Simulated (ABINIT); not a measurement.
# KI (Fm-3m): a self-consistent loop beyond G0W0, cycle by cycle

How far does self-consistency move the gap of KI (Fm-3m)?

Method: PBE and many-body steps on it, plane waves, in ABINIT 10.8.3.

**1. The starting structure**

The structure is cubic, space group Fm-3m (No. 225). Conventional cell: a = 7.066 Å, b = 7.066 Å, c = 7.066 Å, α = 90.00°, β = 90.00°, γ = 90.00°. K has 6 I at 3.53 Å nearest. Nearest to I lie 6 K at 3.53 Å. Farther neighbours and most contacts between anions are not listed.

The cell and positions come from the Crystallography Open Database and are kept as given unless a step says otherwise. Spin-orbit coupling is left out unless a step names it.

**2. Empty states on the mesh, 2×2×2 mesh, 72 bands**

This step: ABINIT 10.8.3; DFT, PBE, plane waves, norm-conserving pseudopotentials.

The sums over transitions need many empty states on a uniform mesh; this step solves for them.

The input, run.abi:

```
acell 3*1.0 Angstrom
rprim 
  0.000000000000 3.532775000000 3.532775000000
  3.532775000000 0.000000000000 3.532775000000
  3.532775000000 3.532775000000 -0.000000000000
ntypat 2
znucl 19 53
natom 2
typat 1 2
xred 
  0.000000000000 0.000000000000 0.000000000000
  0.500000000000 0.500000000000 0.500000000000
pp_dirpath "pseudos"
pseudos "K.upf, I.upf"
ecut 33
ngkpt 2 2 2
nshiftk 1
shiftk 0 0 0
kptopt 1
chksymbreak 0
iscf -2
irdden 1
istwfk *1
nband 72
nbdbuf 6
tolwfr 1e-09
nstep 60
prtvol 0
indata_prefix "in"
outdata_prefix "out"
tmpdata_prefix "tmp"
```

Launch:

```console
$ OMP_NUM_THREADS=1 mpirun -n 4 abinit run.abi > log
```

Numbers of over 12 decimals in the logs are rounded to 6 here.

What it wrote:

```text
.Version 10.8.3 of ABINIT. v10.8.2 released Aug 2026.

 Symmetries : space group Fm -3 m (#225); Bravais cF (face-center cubic)
[... echo of the input left out ...]
== DATASET  1 ==================================================================
-   mpi_nproc: 4, omp_nthreads: 1 (-1 if OMP is not activated)
-    --> not optimal distribution: autoparal keyword recommended in input file <--

--- !DatasetInfo
iteration_state: {dtset: 1, }
dimensions: {natom: 2, nkpt: 3, mband: 72, nsppol: 1, nspinor: 1, nspden: 1, mpw: 5434, }
cutoff_energies: {ecut:  33.0, pawecutdg:  -1.0, }
[...]
1.21946    1.21946    1.23747    1.23747    1.28192    1.34569    1.34569    1.34569
   1.43690    1.43690    1.43690    1.58325    1.69175    1.69188    1.69271    1.73691
 prteigrs : prtvol=0 or 1, do not print more k-points.

== END DATASET(S) ==============================================================
================================================================================

 -outvars: echo values of variables after computation  --------
            nband          72
             nkpt           3
          spgroup         225
 [... the other variables as echoed above ...]

 Calculation completed.
```

Elapsed: 11 s, on 4 MPI ranks of Arm Neoverse V2, shared host; peak memory 0.3 GiB.

This step gave:

- gap: 3.962 eV
- k of the valence top: 0, 0, 0
- k of the conduction bottom: 0, 0, 0
- least direct gap: 3.962 eV
- k points computed: 3
- lowest point of the top converged band, above the valence top: 38.98 eV

On this mesh the gap is 3.962 eV.

The density comes from a self-consistent run that is not shown.

**3. Screening, 2×2×2 mesh, 66 bands, screening to 106.1 eV**

The RPA dielectric matrix is built and inverted for each q.

This step: RPA screening on PBE, plane waves, norm-conserving pseudopotentials.

run.abi, as its differences from that of step 2:

```diff
@@ -20,10 +20,11 @@
 chksymbreak 0
-iscf -2
-irdden 1
 istwfk *1
-nband 72
-nbdbuf 6
-tolwfr 1e-09
-nstep 60
-prtvol 0
+occopt 1
+irdwfk 1
+optdriver 3
+nband 66
+ecuteps 3.9
+inclvkb 2
+awtr 1
+symchi 1
 indata_prefix "in"
```

What it wrote:

```text
.Version 10.8.3 of ABINIT. v10.8.2 released Aug 2026.

 Symmetries : space group Fm -3 m (#225); Bravais cF (face-center cubic)
[... echo of the input left out ...]
== DATASET  1 ==================================================================
-   mpi_nproc: 4, omp_nthreads: 1 (-1 if OMP is not activated)

--- !DatasetInfo
iteration_state: {dtset: 1, }
dimensions: {natom: 2, nkpt: 3, mband: 66, nsppol: 1, nspinor: 1, nspden: 1, mpw: 5434, }
cutoff_energies: {ecut:  33.0, pawecutdg:  -1.0, }
electrons: {nelect:   1.60000000E+01, charge:   0.00000000E+00, occopt:   1.00000000E+00, tsmear:   1.00000000E-02, }

 SCREENING: Calculation of the susceptibility and dielectric matrices

 Based on a program developped by R.W. Godby, V. Olevano, G. Onida, and L. Reining.
 Incorporated in ABINIT by V. Olevano, G.-M. Rignanese, and M. Torrent.
.Using double precision arithmetic ; gwpc =  8

[... cell and pseudopotentials left out ...]
--------------------------------------------------------------------------------

 ==== K-mesh for the wavefunctions ====
 Number of points in the irreducible wedge :     3
[... list of points left out ...]
 Together with 48 symmetry operations and time-reversal symmetry
 yields     8 points in the full Brillouin Zone.

 ==== Q-mesh for the screening function ====
 Number of points in the irreducible wedge :     3
[... list of points left out ...]
 Together with 48 symmetry operations and time-reversal symmetry
 yields     8 points in the full Brillouin Zone.

 setmesh: FFT mesh size selected  =    36x   36x   36
          total number of points  =        46656

 vcoul_init : cutoff-mode = AUXILIARY_FUNCTION
 q-points for optical limit:   1
     1)      0.000010    0.000020    0.000030

- screening: taking advantage of time-reversal symmetry
- Maximum band index for partially occupied states nbvw = 8
- Remaining bands to be divided among processors   nbcw = 58
- Number of bands treated by each node ~14

 Number of electrons calculated from density =   16.0000; Expected =   16.0000
 average of density, n =  0.026887
 r_s =    2.0707
 omega_plasma =   15.8172 [eV]

 calculating chi0 at frequencies [eV] :
  1    0.000000E+00    0.000000E+00
  2    0.000000E+00    1.581715E+01

--------------------------------------------------------------------------------
  q-point number  1        q = ( 0.000000, 0.000000, 0.000000) [r.l.u.]
--------------------------------------------------------------------------------
[... chi0 elements left out ...]
 For q-point:  0.000010 0.000020 0.000030
  dielectric constant =   3.3325
  dielectric constant without local fields =   4.0424

  Average fulfillment of the sum rule on Im[epsilon] for q-point    1 :     67.91  [%]
[... wings left out ...]
  q-point number  2        q = ( 0.500000, 0.000000, 0.000000) [r.l.u.]
--------------------------------------------------------------------------------
[... chi0 elements left out ...]
  Average fulfillment of the sum rule on Im[epsilon] for q-point    2 :     76.64  [%]

 [... 1 further q-points ...]
```

The job ended after 3.4 s (4 MPI ranks; peak memory 0.61 GiB).

Numbers from this step:

| Quantity | Value |
| --- | --- |
| ε∞ with local fields, on this mesh, along the program's q direction | 3.333 |
| the same without local fields | 4.042 |
| plasma frequency | 15.82 eV |
| plane waves in the screening matrix | 229 |

Local fields lower ε∞ by 18 %. On a Γ-centred mesh this coarse the value itself is usually too large, while a short band sum pulls it down.

**4. G0W0**

The self-energy is evaluated for the states that the input lists, and the levels follow from it, in one-shot runs by the linearised quasiparticle equation.

This step: G0W0 on PBE, plane waves, norm-conserving pseudopotentials.

run.abi, as its differences from that of step 3:

```diff
@@ -23,8 +23,15 @@
 irdwfk 1
-optdriver 3
+optdriver 4
 nband 66
+gwcalctyp 0
+ecutsigx 33
+symsigma 1
+nkptgw 1
+kptgw 
+  0.0000000000 0.0000000000 0.0000000000
+bdgw 
+  6 12
 ecuteps 3.9
-inclvkb 2
-awtr 1
-symchi 1
+irdscr 1
+ppmodel 1
 indata_prefix "in"
```

What it wrote:

```text
.Version 10.8.3 of ABINIT. v10.8.2 released Aug 2026.

 Symmetries : space group Fm -3 m (#225); Bravais cF (face-center cubic)
[... echo of the input left out ...]
== DATASET  1 ==================================================================
-   mpi_nproc: 4, omp_nthreads: 1 (-1 if OMP is not activated)

--- !DatasetInfo
iteration_state: {dtset: 1, }
dimensions: {natom: 2, nkpt: 3, mband: 66, nsppol: 1, nspinor: 1, nspden: 1, mpw: 5434, }
cutoff_energies: {ecut:  33.0, pawecutdg:  -1.0, }
electrons: {nelect:   1.60000000E+01, charge:   0.00000000E+00, occopt:   1.00000000E+00, tsmear:   1.00000000E-02, }

 SIGMA: Calculation of the GW corrections

 Based on a program developped by R.W. Godby, V. Olevano, G. Onida, and L. Reining.
 Incorporated in ABINIT by V. Olevano, G.-M. Rignanese, and M. Torrent.
.Using double precision arithmetic ; gwpc =  8

[... cell and pseudopotentials left out ...]
--------------------------------------------------------------------------------

 ==== K-mesh for the wavefunctions ====
 Number of points in the irreducible wedge :     3
[... list of points left out ...]
 Together with 48 symmetry operations and time-reversal symmetry
 yields     8 points in the full Brillouin Zone.

 ==== Q-mesh for screening function ====
 Number of points in the irreducible wedge :     3
[... list of points left out ...]
 Together with 48 symmetry operations and time-reversal symmetry
 yields     8 points in the full Brillouin Zone.

 vcoul_init : cutoff-mode = AUXILIARY_FUNCTION
 q-points for optical limit:   1
     1)      0.000010    0.000020    0.000030
 setmesh: FFT mesh size selected  =    50x   50x   50
          total number of points  =       125000

 Number of electrons calculated from density =   16.0000; Expected =   16.0000
 average of density, n =  0.026887
 r_s =    2.0707
 omega_plasma =   15.8172 [eV]

 === KS Band Gaps ===
  >>>> For spin  1
   Minimum direct gap =   3.9625 [eV], located at k-point      :   0.0000  0.0000  0.0000
   Fundamental gap    =   3.9625 [eV], Top of valence bands at :   0.0000  0.0000  0.0000
                                       Bottom of conduction at :   0.0000  0.0000  0.0000
 SIGMA fundamental parameters:
 PLASMON POLE MODEL  1
 number of plane-waves for SigmaX                 5329
 number of plane-waves for SigmaC and W            229
 number of plane-waves for wavefunctions          5329
 number of bands                                    66
 number of independent spin polarizations            1
 number of spinorial components                      1
 number of k-points in IBZ                           3
 number of q-points in IBZ                           3
 number of symmetry operations                      48
 number of k-points in BZ                            8
 number of q-points in BZ                            8
 number of frequencies for dSigma/dE                 9
 frequency step for dSigma/dE [eV]                0.25
 number of omega for Sigma on real axis              0
 max omega for Sigma on real axis  [eV]           0.00
 zcut for avoiding poles [eV]                     0.10

 EPSILON^-1 parameters (SCR file):
 dimension of the eps^-1 matrix on file            229
 dimension of the eps^-1 matrix used               229
 number of plane-waves for wavefunctions          5329
 number of bands                                    66
 number of q-points in IBZ                           3
 number of frequencies                               2
 number of real frequencies                          1
 number of imag frequencies                          1

 matrix elements of self-energy operator (all in [eV])

 Perturbative Calculation

--- !SelfEnergy_ee
iteration_state: {dtset: 1, }
kpoint     : [   0.000,    0.000,    0.000, ]
spin       : 1
KS_gap     :    3.962
QP_gap     :    5.608
Delta_QP_KS:    1.645
data: !SigmaeeData |
     Band     E0 <VxcDFT>   SigX SigC(E0)      Z dSigC/dE  Sig(E)    E-E0       E
        6   0.119 -11.197 -13.900   1.647   0.815  -0.228 -12.057  -0.859  -0.741
        7   0.119 -11.197 -13.900   1.647   0.815  -0.228 -12.057  -0.859  -0.741
        8   0.119 -11.197 -13.900   1.647   0.815  -0.228 -12.057  -0.859  -0.741
        9   4.081  -6.337  -2.612  -2.798   0.849  -0.178  -5.551   0.786   4.867
       10   6.624  -7.721  -3.357  -2.774   0.844  -0.185  -6.380   1.341   7.965
       11   6.624  -7.721  -3.357  -2.774   0.844  -0.185  -6.380   1.341   7.965
       12   6.624  -7.721  -3.357  -2.774   0.844  -0.185  -6.380   1.341   7.965

== END DATASET(S) ==============================================================
================================================================================

 -outvars: echo values of variables after computation  --------
           etotal      0.0000000000E+00
            nband          66
             nkpt           3
          spgroup         225
 [... the other variables as echoed above ...]

 Calculation completed.
```

The job ended after 3.2 s (4 MPI ranks; peak memory 0.63 GiB; 12 s of CPU time).

Numbers from this step:

- G0W0 gap on the points computed: 5.608 eV
- starting gap on the mesh: 3.962 eV
- k of the valence top: 0, 0, 0
- k of the conduction bottom: 0, 0, 0
- Z at the valence top: 0.815
- Z at the conduction bottom: 0.849
- least direct G0W0 gap on the computed points: 5.608 eV

The gap on the mesh goes from 3.96 eV to 5.61 eV, a correction of +1.65 eV.

**5. evGW0, cycle 1**

This step: evGW0 on PBE, plane waves, norm-conserving pseudopotentials.

run.abi, as its differences from that of step 4:

```diff
@@ -25,10 +25,14 @@
 nband 66
-gwcalctyp 0
+gwcalctyp 10
 ecutsigx 33
 symsigma 1
-nkptgw 1
+nkptgw 3
 kptgw 
   0.0000000000 0.0000000000 0.0000000000
+  0.5000000000 0.0000000000 0.0000000000
+  0.5000000000 0.5000000000 0.0000000000
 bdgw 
-  6 12
+  1 12
+  1 12
+  1 12
 ecuteps 3.9
```

What it wrote:

```text
.Version 10.8.3 of ABINIT. v10.8.2 released Aug 2026.

 Symmetries : space group Fm -3 m (#225); Bravais cF (face-center cubic)
[... echo of the input left out ...]
== DATASET  1 ==================================================================
-   mpi_nproc: 4, omp_nthreads: 1 (-1 if OMP is not activated)

--- !DatasetInfo
iteration_state: {dtset: 1, }
dimensions: {natom: 2, nkpt: 3, mband: 66, nsppol: 1, nspinor: 1, nspden: 1, mpw: 5434, }
cutoff_energies: {ecut:  33.0, pawecutdg:  -1.0, }
electrons: {nelect:   1.60000000E+01, charge:   0.00000000E+00, occopt:   1.00000000E+00, tsmear:   1.00000000E-02, }

 SIGMA: Calculation of the GW corrections

 Based on a program developped by R.W. Godby, V. Olevano, G. Onida, and L. Reining.
 Incorporated in ABINIT by V. Olevano, G.-M. Rignanese, and M. Torrent.
.Using double precision arithmetic ; gwpc =  8

[... cell and pseudopotentials left out ...]
--------------------------------------------------------------------------------

 ==== K-mesh for the wavefunctions ====
 Number of points in the irreducible wedge :     3
[... list of points left out ...]
 Together with 48 symmetry operations and time-reversal symmetry
 yields     8 points in the full Brillouin Zone.

 ==== Q-mesh for screening function ====
 Number of points in the irreducible wedge :     3
[... list of points left out ...]
 Together with 48 symmetry operations and time-reversal symmetry
 yields     8 points in the full Brillouin Zone.

 vcoul_init : cutoff-mode = AUXILIARY_FUNCTION
 q-points for optical limit:   1
     1)      0.000010    0.000020    0.000030
 setmesh: FFT mesh size selected  =    50x   50x   50
          total number of points  =       125000

 Number of electrons calculated from density =   16.0000; Expected =   16.0000
[...]
--- !SelfEnergy_ee
iteration_state: {dtset: 1, }
kpoint     : [   0.500,    0.000,    0.000, ]
spin       : 1
KS_gap     :    5.860
QP_gap     :    7.478
Delta_QP_KS:    1.618
data: !SigmaeeData |
     Band     E_DFT   <VxcDFT>   E(N-1)  <Hhartree>   SigX  SigC[E(N-1)]    Z     dSigC/dE  Sig[E(N)]  DeltaE  E(N)_pert E(N)_diago
[...]
--- !SelfEnergy_ee
iteration_state: {dtset: 1, }
kpoint     : [   0.500,    0.500,    0.000, ]
spin       : 1
KS_gap     :    5.305
QP_gap     :    7.162
Delta_QP_KS:    1.856
data: !SigmaeeData |
     Band     E_DFT   <VxcDFT>   E(N-1)  <Hhartree>   SigX  SigC[E(N-1)]    Z     dSigC/dE  Sig[E(N)]  DeltaE  E(N)_pert E(N)_diago
[...]
11     8.222   -10.548     8.222    18.770    -5.057    -2.877     0.839    -0.192    -8.355     2.193    10.415    10.836
       12     8.820   -10.778     8.820    19.597    -4.934    -3.029     0.837    -0.195    -8.422     2.356    11.176    11.635

 New Fermi energy :        7.479694E-02 Ha ,    2.035329E+00 eV
 New Exchange energy :    -5.961780E+00 Ha ,   -1.622283E+02 eV

 === QP Band Gaps ===
  >>>> For spin  1
   Minimum direct gap =   5.9437 [eV], located at k-point      :   0.0000  0.0000  0.0000
   Fundamental gap    =   5.9437 [eV], Top of valence bands at :   0.0000  0.0000  0.0000
                                       Bottom of conduction at :   0.0000  0.0000  0.0000

 writing QP data on file : out_QPS

 Convergence of QP corrections
 >>>>> For spin  1 <<<<<
.  kptgw no:  1; Maximum DeltaE = (  -2.375  -0.007) for band index:  3
.  kptgw no:  2; Maximum DeltaE = (  -2.330  -0.003) for band index:  4
.  kptgw no:  3; Maximum DeltaE = (  -2.386  -0.009) for band index:  2

== END DATASET(S) ==============================================================
================================================================================

 -outvars: echo values of variables after computation  --------
           etotal      0.0000000000E+00
            nband          66
             nkpt           3
          spgroup         225
 [... the other variables as echoed above ...]

 Calculation completed.
```

Run time: 8.4 s. Hardware: 4 MPI ranks; peak memory 0.72 GiB; 33 s of CPU time.

This step gave:

* quasiparticle gap on the points computed: 5.944 eV
* gap of the density functional on the mesh: 3.962 eV
* k of the valence top: 0, 0, 0
* k of the conduction bottom: 0, 0, 0
* Z at the valence top: 0.815
* Z at the conduction bottom: 0.849
* least direct quasiparticle gap on the computed points: 5.944 eV

Against G0W0 in ABINIT (2×2×2 mesh, 66 bands, screening to 106.1 eV, Godby-Needs plasmon pole), the gap moves by +0.336 eV. This first cycle still uses the starting levels; it takes the full correction, at all points of the mesh, and its linearised value is 5.608 eV.

**6. evGW0, cycle 2**

The corrected levels of the last cycle go back in.

run.abi, as its differences from that of step 5:

```diff
@@ -40,2 +40,3 @@
 ppmodel 1
+irdqps 1
 indata_prefix "in"
```

What it wrote:

```text
.Version 10.8.3 of ABINIT. v10.8.2 released Aug 2026.

 Symmetries : space group Fm -3 m (#225); Bravais cF (face-center cubic)
[... echo of the input left out ...]
== DATASET  1 ==================================================================
-   mpi_nproc: 4, omp_nthreads: 1 (-1 if OMP is not activated)

--- !DatasetInfo
iteration_state: {dtset: 1, }
dimensions: {natom: 2, nkpt: 3, mband: 66, nsppol: 1, nspinor: 1, nspden: 1, mpw: 5434, }
cutoff_energies: {ecut:  33.0, pawecutdg:  -1.0, }
[...]
Convergence of QP corrections
 >>>>> For spin  1 <<<<<
.  kptgw no:  1; Maximum DeltaE = (  -5.697   0.016) for band index:  1
.  kptgw no:  2; Maximum DeltaE = (  -6.376  -0.031) for band index:  1
.  kptgw no:  3; Maximum DeltaE = (  -6.558  -0.015) for band index:  1

== END DATASET(S) ==============================================================
================================================================================

 -outvars: echo values of variables after computation  --------
           etotal      0.0000000000E+00
            nband          66
             nkpt           3
          spgroup         225
 [... the other variables as echoed above ...]

 Calculation completed.
```

Run time: 8.6 s. Hardware: 4 MPI ranks; peak memory 0.97 GiB; 34 s of CPU time.

This step gave:

```
quasiparticle gap on the points computed              : 5.828 eV
gap of the density functional on the mesh             : 3.962 eV
k of the valence top                                  : 0, 0, 0
k of the conduction bottom                            : 0, 0, 0
least direct quasiparticle gap on the computed points : 5.828 eV
```

Against the cycle before, the gap moves by −0.116 eV.

**7. evGW0, cycle 3**

run.abi is that of step 6.

What it wrote:

```text
.Version 10.8.3 of ABINIT. v10.8.2 released Aug 2026.

 Symmetries : space group Fm -3 m (#225); Bravais cF (face-center cubic)
[... echo of the input left out ...]
== DATASET  1 ==================================================================
-   mpi_nproc: 4, omp_nthreads: 1 (-1 if OMP is not activated)

--- !DatasetInfo
iteration_state: {dtset: 1, }
dimensions: {natom: 2, nkpt: 3, mband: 66, nsppol: 1, nspinor: 1, nspden: 1, mpw: 5434, }
cutoff_energies: {ecut:  33.0, pawecutdg:  -1.0, }
[...]
Convergence of QP corrections
 >>>>> For spin  1 <<<<<
.  kptgw no:  1; Maximum DeltaE = (-405.944  28.502) for band index:  1
.  kptgw no:  2; Maximum DeltaE = (  16.947   1.377) for band index:  1
.  kptgw no:  3; Maximum DeltaE = (  33.054  -2.825) for band index:  1

== END DATASET(S) ==============================================================
================================================================================

 -outvars: echo values of variables after computation  --------
           etotal      0.0000000000E+00
            nband          66
             nkpt           3
          spgroup         225
 [... the other variables as echoed above ...]

 Calculation completed.
```

Wall time 8.4 s (4 MPI ranks); peak memory 0.72 GiB.

This step gave:

| Property | Result |
| --- | --- |
| quasiparticle gap on the points computed | 5.839 eV |
| gap of the density functional on the mesh | 3.962 eV |
| k of the valence top | 0, 0, 0 |
| k of the conduction bottom | 0, 0, 0 |
| least direct quasiparticle gap on the computed points | 5.839 eV |

Against the cycle before, the gap moves by +0.011 eV.

(Continued in part 2 of 3.)

[Paths, hosts, dates, memory and timing lines, banners, echoed tables and standing remarks are left out of the program output.]

[Logs are printed without paths, hosts, clocks, repeated set-up lines and the standing remarks that a program may print on its own settings, such as how far it seeks lower states.]

[Runs of the session that timed out or met a known fault of the program may be left out.]

[Hosts, paths, dates, database ids (printed as entryN), source tags and the programs' standing remarks are cut or masked in the printed files.]

[G0W0 gaps are taken among the corrected bands and points alone; a level outside them can change the order at an edge.]

[Where the unnamed code stands beside ABINIT at settings called matched, ABINIT's density can come from a denser mesh and the files from another edition; pairs whose starting gaps differed by over 0.03 eV were left out, so agreement reads better than it is.]
